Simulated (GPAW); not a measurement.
# A GW run on BaS (Fm-3m) in GPAW, with inputs changed

Aim: change inputs of a GW run on BaS (Fm-3m) and see what moves.

Calculated with GPAW 26.7.0; PBE and many-body steps on it, plane waves.

### Step 1. Set-up

It takes space group Fm-3m (No. 225, cubic). The conventional cell has a = 6.388 Å, b = 6.388 Å, c = 6.388 Å, α = 90.00°, β = 90.00°, γ = 90.00°. Nearest to Ba lie 6 S at 3.19 Å. Nearest to S lie 6 Ba at 3.19 Å. Farther neighbours and most contacts between anions are not listed.

Structure file:

```cif
data_structure
_symmetry_space_group_name_H-M 'P 1'
_symmetry_Int_Tables_number 1
_cell_length_a 4.5166
_cell_length_b 4.5166
_cell_length_c 4.5166
_cell_angle_alpha 60.000
_cell_angle_beta 60.000
_cell_angle_gamma 60.000
_cell_volume 65.15
loop_
_atom_site_label
_atom_site_type_symbol
_atom_site_fract_x
_atom_site_fract_y
_atom_site_fract_z
_atom_site_occupancy
Ba1 Ba 0.00000 0.00000 0.00000 1
S2 S 0.50000 0.50000 0.50000 1
```

The cell and positions come from the Crystallography Open Database and are kept as given unless a step says otherwise. Spin-orbit coupling is left out unless a step names it.

### Step 2. Base

This step: GPAW 26.7.0; G0W0 on PBE, plane waves, PAW.

G0W0 replaces the xc potential by the self-energy, built once from these orbitals. Only a window of levels is corrected, while the sums run over the empty bands that the input names.

run.py

```python
import json
import numpy as np
from gpaw.mpi import world
from gpaw.response.g0w0 import G0W0

gw = G0W0('full.gpw',
    filename='gw',
    kpts=[0, 5],
    bands=(6, 10),
    ecut=90,
    nbands=126,
    integrate_gamma='WS',
    ppa=True)
gw.calculate()
res = {mode: {k: v for k, v in r.items() if k != 'sigma_eskwn'}
       for mode, r in gw.all_results.items()}

if world.rank == 0:
    with open('result.json', 'w') as f:
        json.dump(res, f, default=lambda x: x.tolist())
```

Run with:

```bash
$ mpirun -n 4 gpaw python run.py
```

Numbers of over 12 decimals in the logs are rounded to 6 here.

Log:

```text
Using integrator: PointIntegrator
FrequencyGridDescriptor(from 0.000+0.000j to 0.000+27.211j eV, 2 points)
Nonperiodic BCs:  [False False False]
Using integrator: PointIntegrator
FrequencyGridDescriptor(from 0.000+0.000j to 0.000+27.211j eV, 2 points)
Nonperiodic BCs:  [False False False]
  ___  _ _ _
 |   || | | |
 | | || | | |
 |__ ||_____|
 |___|

BZ k-points: Symmetries present (total): 48

  [... matrices ...]
64 k-points: 4 x 4 x 4 Monkhorst-Pack grid + [1/8,1/8,1/8]
8 k-points in the irreducible part of the Brillouin zone
       k-points in crystal coordinates                weights
   0:     0.00000000    0.00000000    0.00000000          1/64
   1:     0.25000000    0.25000000    0.00000000          6/64
   2:     0.25000000    0.25000000    0.25000000          8/64
   3:     0.50000000    0.25000000   -0.25000000          6/64
   4:     0.50000000    0.25000000    0.25000000         12/64
   5:     0.50000000    0.50000000    0.00000000          3/64
   6:     0.50000000    0.50000000    0.25000000         24/64
   7:     0.50000000    0.50000000    0.50000000          4/64

Distributing spins, k-points and bands (1 x 2 x 4) over 4 processes
Number of blocks: 1

Quasi particle states:
k-points (IBZ indices): [0, 5]
Band range: (6, 10)
  [... matrices ...]
Computational parameters:
Plane wave cut-off: 90 eV
Number of bands: 126
Coulomb cutoff: None
Broadening: 0.1 eV

fxc modes: GW
Kernel: RPA
Using Godby-Needs plasmon-pole approximation:
  Fitting energy: i*E0, E0 = 1.000 Hartree
Summing all q:

Calculating screened Coulomb potential
No Coulomb truncation
FrequencyGridDescriptor(from 0.000+0.000j to 0.000+27.211j eV, 2 points)
Removing empty qpoint cache files...

Calculating chi0 body with:
    Ground state adapter containing:
    Number of spins: 1
    Number of kpoints: 64
    Number of irreducible kpoints: 8
    Number of completely occupied states: 8
    Number of partially occupied states: 8
    Occupied states memory: 1.6875 M / cpu

    Linear response parametrization:
    q_c: [0.0, 0.0, 0.0]
    Number of frequency points: 2
    Planewave cutoff: 90.0
    Number of bands: 126
    Number of planewaves: 137
    Broadening (eta): 1e-06
    comm.size: 4
    kncomm.size: 4
    blockcomm.size: 1

    Memory estimate of potentially large arrays:
        chi0_wGG: 0.572784 M / cpu
Integrating chi0 body.

Symmetries of q_c:
    Direct symmetries (Uq -> q): 48
    Indirect symmetries (TUq -> q): 0
In total 48 allowed symmetries.

  [... matrices ...]
8 groups of equivalent kpoints. 87.5% reduction.

Integral kind: response function
Integrating chi0 head and wings.

Symmetries of q_c:
    Direct symmetries (Uq -> q): 48
    Indirect symmetries (TUq -> q): 0
In total 48 allowed symmetries.

  [... matrices ...]
8 groups of equivalent kpoints. 87.5% reduction.

Integral kind: response function wings

Calculating chi0 body with:
    Ground state adapter containing:
    Number of spins: 1
    Number of kpoints: 64
    Number of irreducible kpoints: 8
    Number of completely occupied states: 8
    Number of partially occupied states: 8
    Occupied states memory: 1.6875 M / cpu

    Linear response parametrization:
    q_c: [0.25, 0.25, 0.0]
[... the further q-points ...]

Results:
f:      Occupation numbers
eps:     KS-eigenvalues [eV]
vxc:     KS vxc [eV]
exx:     Exact exchange [eV]
sigma:   Self-energies [eV]
dsigma:  Self-energy derivatives
Z:       Renormalization factors
qp:      QP-energies [eV]

k-point 0 (0): (0.000, 0.000, 0.000)                GW
band       f     eps     vxc     exx   sigma  dsigma       Z      qp
                                                                   GW
   6   1.000   4.862 -14.538 -17.551   1.929  -0.273   0.786   4.011
   7   1.000   4.862 -14.538 -17.551   1.929  -0.273   0.786   4.011
   8   0.000   8.483  -9.616  -5.634  -3.645  -0.204   0.831   8.763
   9   0.000   8.753  -9.953  -5.440  -3.787  -0.204   0.830   9.355

k-point 1 (5): (0.500, 0.500, 0.000)                GW
band       f     eps     vxc     exx   sigma  dsigma       Z      qp
                                                                   GW
   6   1.000   4.732 -14.595 -17.680   1.976  -0.271   0.787   3.859
   7   1.000   4.732 -14.595 -17.680   1.976  -0.271   0.787   3.859
   8   0.000   6.994  -8.659  -4.825  -3.442  -0.200   0.833   7.320
   9   0.000  10.812 -12.593  -7.512  -3.882  -0.211   0.826  11.801
```

Wall time 32 s (4 MPI ranks of Arm Neoverse V1, shared host); peak memory 1.4 GiB; 2.1 min of CPU time.

This step gave:

```yaml
g0w0_gap_on_the_points_computed: 3.309 eV
least_direct_g0w0_gap_on_the_computed_points: 3.462 eV
z_at_the_valence_top: 0.7856
z_at_the_conduction_bottom: 0.8332
starting_gap_on_the_mesh: 2.132 eV
k_of_the_valence_top: 0, 0, 0
k_of_the_conduction_bottom: 0.5, 0.5, 0
```

The gap on the mesh goes from 2.13 eV to 3.31 eV, a correction of +1.18 eV.

### Step 3. Unknown kernel

This step: G0W0 with a vertex from the B3LYP kernel on PBE, plane waves, PAW.

Changes to run.py since step 2:

```diff
@@ -9,6 +9,7 @@
     bands=(6, 10),
-    ecut=90,
-    nbands=126,
+    ecut=120,
+    nbands=194,
     integrate_gamma='WS',
-    ppa=True)
+    ppa=True,
+    xc='B3LYP')
 gw.calculate()
```

Run with:

```bash
$ mpirun -n 4 gpaw python run.py
```

Log:

```text
Using integrator: PointIntegrator
FrequencyGridDescriptor(from 0.000+0.000j to 0.000+27.211j eV, 2 points)
Nonperiodic BCs:  [False False False]
Using integrator: PointIntegrator
FrequencyGridDescriptor(from 0.000+0.000j to 0.000+27.211j eV, 2 points)
Nonperiodic BCs:  [False False False]

--- the script ended with ---
AttributeError: 'XCFlags' object has no attribute 'xc'
```

The job ended after 13 s (4 MPI ranks; peak memory 0.56 GiB).

The run stopped with an error after 13 s.

The program's words: AttributeError: 'XCFlags' object has no attribute 'xc'

The fault put into this input: unknown kernel.

### Step 4. The runs together

Times are wall times on 4 MPI ranks of Arm Neoverse V1, shared host, good to a factor of about two.

```
 run   mesh  bands  screening cutoff (eV)  DFT gap (eV)  gap on the mesh (eV)  direct (eV)  time
base  4×4×4    126                     90         2.132                 3.309        3.462  32 s
```

### Step 5. What came out

```yaml
base: 3.309 eV
known_limits: not at the basis limit; no spin-orbit coupling
```

In words: Bands and cutoff are finite, so the gap is not at the basis limit. The miss can reach some tenths of an eV and take either sign; the mesh is an error of its own. These stock PAW sets were not made for GW. In the G0W0 run levels were corrected at 2 k points alone, so a gap called «on the mesh» is the least over those, and an edge elsewhere would be missed. The many-body steps are scalar-relativistic: spin-orbit coupling is not in them.

[Paths, hosts, dates, memory and timing lines, banners, echoed tables and standing remarks are left out of the program output.]

[Logs are printed without paths, hosts, clocks, repeated set-up lines and the standing remarks that a program may print on its own settings, such as how far it seeks lower states.]

[Runs of the session that timed out or met a known fault of the program may be left out.]

[Hosts, paths, dates, database ids (printed as entryN), source tags and the programs' standing remarks are cut or masked in the printed files.]
